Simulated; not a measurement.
# GeS: what the settings do to the optical spectrum, part 2 of 2

How far do the settings move the optical read-outs of GeS?

DFT, PBE, plane-wave PAW, default files, scalar-relativistic, independent-particle optical response without local fields.

So far. Step 5 (Hybrid HSE06): Against “PBE on a coarse mesh, 5×6×1”: The static polarisability goes from 4.58 to 3.20 Å and the least direct gap goes from 1.89 to 2.63 eV, at 103 times that run's time. Step 6 (Spin-orbit coupling): The static polarisability stays at 4.45 Å, the least direct gap goes from 1.89 to 1.88 eV, the onset goes from 1.89 to 1.88 eV and the strongest peak stays at 4.39 eV, at 8.1 times the base run's time.

In doubt: masses and optical values from hybrid runs of this build are listed as unsure, which bears on optical spectra.

## Step 7: Another setting tried

In this try the input is made faulty on purpose, to show what that does.

This step: DFT, PBE, plane-wave PAW, default files, scalar-relativistic, independent-particle optical response without local fields.

The input, input.yaml:

```yaml
crystal:
  lattice:
    - [4.517239748, 0.0, 0.0]
    - [0.0, 3.64222924, 0.0]
    - [0.0, 0.0, 17.57]
  atoms:
    - { symbol: Ge, position: [-0.0034404572, 0.0, 0.5730922142] }
    - { symbol: Ge, position: [0.4965595428, 0.5, 0.4269077858] }
    - { symbol: S, position: [0.1334404572, 0.0, 0.4396974523] }
    - { symbol: S, position: [0.6334404572, 0.5, 0.5603025477] }
kpoints:
  mp_grid: { grid: [6, 7, 1] }
scf:
  occupations: { method: fixed }
  max_iter: 60
hamiltonian:
  xc: pbe
  pseudopotentials: { kind: paw }
output:
  optics:
    e_range: [0, 10]
    de: 0.05
    sigma: 0.15
    nscf_kmesh: { grid: [1, 1, 1] }
    bands: { spectra_wanted_up_to: 10 }
    kdotp_interpolation: "off"
```

Started as:

```console
$ dft run input.yaml --threads 4 --pin off --max-ram 8192MiB --backend cpu --events-out ev --progress --plain --runs-dir out
```

Numbers of over 12 decimals in the logs are rounded to 6 here.

The log of the run:

```text
[...]
Crystal: 4 atoms, lattice volume = 289.076 Å³
Basis set: ecut = 420 eV, 5649 PW (Γ)
Bands: 24, of which v1, the nominal top of the filled ones, is band 20 counted from 1 (19 counted from 0)
Symmetry: 4 space group operations
[...]
k-points: 16 of 42 (time reversal used)
[...]
SCF iter   1: F=—  HF=-10395.036433 eV  |F-HF|=—  |Δ(HF+E_count)|=         —  Δρ=1.29e-3  dr2=7.19e-3  ethr=1.77e-3  ⟨swp⟩=5.1  Hψ=1495  notcnv=0  defer=30
[...]
SCF iter   9: F=-10395.036411 eV  HF=-10395.036411 eV  |F-HF|=7.28e-12  |Δ(HF+E_count)|=  1.73e-10  Δρ=4.44e-8  dr2=5.34e-12  ethr=1.00e-12  ⟨swp⟩=5.3  Hψ=1719  notcnv=0
SCF 1 converged in 9 iterations: F = -10395.036411 eV  dr2 = 5.34e-12
[...]
NSCF: frozen V_eff on 1 k-points
SCF converged after 9 iterations
Free energy (F): -10395.036411 eV
[...]
Internal energy: -10395.036411 eV  (E = F + TS)
E sigma→0 (E₀):  -10395.036411 eV
Fermi energy:    -1.603960 eV
[...]
--- Band table (eV; the first three rows and the last of 16) ---
  k-point 0: bands = [... 16 lower, -4.3153, -3.0121, -3.0042, -1.6040, 0.2853, 1.3783, 1.9461, 2.8608]
  k-point 1: bands = [... 16 lower, -4.5668, -3.4257, -2.7415, -1.6991, 0.4597, 1.5497, 2.1504, 2.5694]
  k-point 2: bands = [... 16 lower, -4.2747, -3.6198, -2.5529, -2.0384, 0.4443, 0.9531, 1.8605, 1.8668]
  k-point 15: bands = [... 16 lower, -4.8508, -4.8508, -2.6606, -2.6606, 1.9859, 1.9859, 2.9054, 2.9054]
```

Run time: 2.8 s. Hardware: 4 threads of Intel Xeon Platinum 8488C (Sapphire Rapids), shared host; peak memory 0.58 GiB.

The column dr2 measures how far the density is from self-consistency, as an energy; F and HF (Harris–Foulkes) agree once it is small.

The run finished. A setting was moved off its sound value on purpose, so it serves as a test and not as the result.

The fault put into the input: one k-point with the interpolation off (output.optics.kdotp_interpolation = "off" and output.optics.nscf_kmesh.grid = [1, 1, 1]).

The base run's input doesn't have this fault.

The static polarisability goes from 4.45 to 5.67 Å and the least direct gap stays at 1.89 eV, in 9.5 % of the base run's time.

The absorbance of the free sheet, E ∥ x has structure finer than the step of the table below, so its rows give means over 0.25 eV, whole bins alone (the curve runs from 0 to 10 eV). Peaks (eV: height): sound run 4.400: 18.1, 9.200: 8.13; this run 1.900: 34.1, 5.200: 21.3, 5.850: 27.1, 6.350: 18.0, 7.000: 32.1, 8.850: 18.4, 9.400: 15.0.

The runs together, line E ∥ x. The absorbance of the free sheet, E ∥ x by photon energy; means over each step:

| photon energy (eV) | sound run (%) | this run (%) |
| --- | --- | --- |
| 1.25 | 0 | 6.6e-5 |
| 1.50 | 0.00246 | 0.417 |
| 1.75 | 0.315 | 17.6 |
| 2.00 | 2.05 | 22.4 |
| 2.25 | 4.57 | 1.06 |
| 2.50 | 5.08 | 5.4e-4 |
| 2.75 | 7.90 | 0.0430 |
| 3.00 | 11.0 | 0.201 |
| 3.25 | 10.1 | 0.0286 |
| 3.50 | 11.1 | 5.8e-5 |
| 3.75 | 13.5 | 0 |
| 4.00 | 15.3 | 0 |
| 4.25 | 16.4 | 0 |
| 4.50 | 16.8 | 9.2e-4 |
| 4.75 | 14.3 | 0.192 |
| 5.00 | 15.4 | 5.52 |
| 5.25 | 14.5 | 17.6 |
| 5.50 | 13.8 | 3.01 |
| 5.75 | 12.3 | 16.2 |
| 6.00 | 10.5 | 15.9 |
| 6.25 | 9.79 | 12.6 |
| 6.50 | 9.09 | 7.57 |
| 6.75 | 8.95 | 7.66 |
| 7.00 | 9.59 | 27.0 |
| 7.25 | 9.72 | 4.57 |
| 7.50 | 7.78 | 0.347 |
| 7.75 | 7.08 | 1.44 |
| 8.00 | 5.97 | 1.48 |
| 8.25 | 4.08 | 6.42 |
| 8.50 | 4.32 | 11.0 |
| 8.75 | 6.88 | 15.0 |
| 9.00 | 7.87 | 11.9 |
| 9.25 | 7.93 | 8.18 |
| 9.50 | 7.16 | 9.42 |
| 9.75 | 5.89 | 0.644 |

## Step 8: Uniaxial strain, x -4.0 %

Deforming the cell changes overlaps and with them gaps and oscillator strengths.

input.yaml: that of step 7 with these lines changed.

```diff
@@ -2,3 +2,3 @@
   lattice:
-    - [4.517239748, 0.0, 0.0]
+    - [4.3365501581, 0.0, 0.0]
     - [0.0, 3.64222924, 0.0]
@@ -14,3 +14,2 @@
   occupations: { method: fixed }
-  max_iter: 60
 hamiltonian:
@@ -23,4 +22,3 @@
     sigma: 0.15
-    nscf_kmesh: { grid: [1, 1, 1] }
+    nscf_kmesh: { grid: [12, 14, 1] }
     bands: { spectra_wanted_up_to: 10 }
-    kdotp_interpolation: "off"
```

The log of the run:

```text
[...]
Crystal: 4 atoms, lattice volume = 277.513 Å³
Basis set: ecut = 420 eV, 5421 PW (Γ)
Bands: 24, of which v1, the nominal top of the filled ones, is band 20 counted from 1 (19 counted from 0)
[...]
k-points: 16 of 42 (time reversal used)
[...]
SCF 1 converged in 9 iterations: F = -10394.996091 eV  dr2 = 8.72e-12
[...]
SCF converged after 9 iterations
Free energy (F): -10394.996091 eV
[...]
Fermi energy:    -1.306584 eV
[...]
(head of the table of spectra)
# eps_inf(xx yy zz) = 4.380313 4.321050 2.876899
# eps_inf_bands = all
# eps_inf_summed_bands(xx yy zz) = 4.358287 4.299613 2.854964
# eps_inf_completed(xx yy zz) = 4.380313 4.321050 2.876899
# k_sum = mesh_cells
# eps2_relative_error = 0.0008
# eps_inf_relative_error = 0.0040
# f_sum_n_eff(xx yy zz) = 18.025570 18.107125 18.020962 of n_electrons = 40.000000
# f_sum_n_eff_momentum_only(xx yy zz) = 20.699066 20.798809 20.682034
# n_bands = 53
# n_bands_set_by = photon_energy
# valid_up_to_ev = 14.041300
# evaluated_top_ev = 41.800000
# all_electron_strengths = true
# band_completion = completed
# lanczos_steps = 8
# wanted_up_to_ev = 10.000000
# change_inside_cells = 0.0007 (estimated)
```

The job ended after 33 s (4 threads; peak memory 1.6 GiB).

Numbers from this step:

- static polarisability along x: 4.726 Å
- onset (0.5 % absorbance, or the direct gap if higher): 1.674 eV
- strongest absorbance peak: 4.504 eV
- peak absorbance: 18.02 %
- least direct gap on the mesh: 1.674 eV
- bands summed: 53
- spectra valid up to: 14.04 eV
- program's estimate of the k-sum error in Im epsilon: 0.08 %
- electrons in the f-sum: 18.03

The atoms keep their fractional positions in the strained cell; they aren't relaxed.

The runs together, line E ∥ x. The absorbance of the free sheet, E ∥ x by photon energy; read off at these points:

| photon energy (eV) | base run (%) | uniaxial strain, x -4.0 % (%) |
| --- | --- | --- |
| 1.250 | 0 | 5.7e-5 |
| 1.500 | 2.2e-4 | 0.103 |
| 1.750 | 0.197 | 1.63 |
| 2.000 | 2.00 | 3.96 |
| 2.250 | 4.80 | 4.87 |
| 2.500 | 4.98 | 4.38 |
| 2.750 | 7.73 | 6.34 |
| 2.950 | 11.6 | 12.2 |
| 3.000 | 11.3 | 12.5 |
| 3.250 | 10.1 | 10.4 |
| 3.500 | 11.0 | 11.4 |
| 3.750 | 13.3 | 13.9 |
| 4.000 | 15.5 | 13.8 |
| 4.250 | 16.3 | 14.1 |
| 4.400 | 18.1 | 16.6 |
| 4.500 | 17.0 | 18.0 |
| 4.750 | 14.0 | 14.2 |
| 5.000 | 15.7 | 14.1 |
| 5.050 | 15.9 | 14.4 |
| 5.250 | 14.4 | 15.9 |
| 5.500 | 13.9 | 14.0 |
| 5.750 | 12.3 | 12.6 |
| 6.000 | 10.4 | 11.6 |
| 6.250 | 9.81 | 11.9 |
| 6.500 | 9.04 | 10.1 |
| 6.750 | 8.97 | 9.52 |
| 7.000 | 9.56 | 10.2 |
| 7.250 | 9.92 | 11.2 |
| 7.500 | 7.67 | 10.5 |
| 7.750 | 7.11 | 7.55 |
| 8.000 | 6.04 | 5.79 |
| 8.250 | 3.91 | 4.86 |
| 8.500 | 4.19 | 5.35 |
| 8.750 | 7.05 | 7.91 |
| 9.000 | 7.77 | 6.92 |
| 9.200 | 8.13 | 6.99 |
| 9.250 | 8.01 | 7.08 |
| 9.500 | 7.28 | 6.85 |
| 9.750 | 5.74 | 6.83 |
| 10.000 | 6.41 | 5.99 |

The static polarisability goes from 4.45 to 4.73 Å, the least direct gap goes from 1.89 to 1.67 eV, the onset goes from 1.89 to 1.67 eV and the strongest peak goes from 4.39 to 4.50 eV, at about the same cost.

## Step 9: Cost and result

Missteps, static runs and runs along another axis are left out of this table.

Times are for 4 threads of Intel Xeon Platinum 8488C (Sapphire Rapids), shared host. Results by setting:

| no. | run | static polarisability along x (Å) | least direct gap on the mesh (eV) | time | memory (GiB) |
| --- | --- | --- | --- | --- | --- |
| 1 | spectrum | 4.447 | 1.889 | 30 s | 1.5 |
| 2 | PBE on a coarse mesh, 5×6×1 (k not converged) | 4.577 | 1.888 | 4 s | 0.62 |
| 3 | hybrid HSE06 (k not converged) | 3.201 | 2.630 | 6.9 min | 3.6 |
| 4 | spin-orbit coupling | 4.452 | 1.884 | 4 min | 3.7 |
| 5 | uniaxial strain, x -4.0 % | 4.726 | 1.674 | 33 s | 1.6 |

## Step 10: Outcome

- static polarisability along x: 4.45 Å
- onset (0.5 % absorbance, or the direct gap if higher): 1.89 eV
- strongest absorbance peak: 4.39 eV
- peak absorbance: 18.1 %

**Reading.** The static polarisability, missteps apart, moves most in “hybrid HSE06, against PBE on a coarse mesh, 5×6×1” (-30 %), “uniaxial strain, x -4.0 %” (+6 %) and “PBE on a coarse mesh, 5×6×1” (+3 %). It changes by under 1 % in “spin-orbit coupling”. Lines 0.15 eV wide carry a tail of absorption under the direct gap, past the threshold already at 1.81 eV. Across the runs of step 9 the static polarisability along x runs from 3.20 Å (hybrid HSE06 (k not converged)) to 4.73 Å (uniaxial strain, x -4.0 %), while the wall time spans a factor of 103. Excitons and phonon-assisted transitions are missing, and so are local fields; PBE gaps are as a rule too small, which pulls the onset down and the polarisability up. In the base run ε includes the program's bounded estimate of what the bands above those summed add. In the base run the cell is 17.6 Å high, and the in-plane polarisability is (ε − 1) times that height over 4π; a run in another cell uses its own height.

[Logs are printed without paths, hosts, clocks, repeated set-up lines and the standing remarks that a program may print on its own settings, such as how far it seeks lower states.]

[Hosts, paths, dates, database ids (printed as entryN), source tags and the programs' standing remarks are cut or masked in the printed files.]
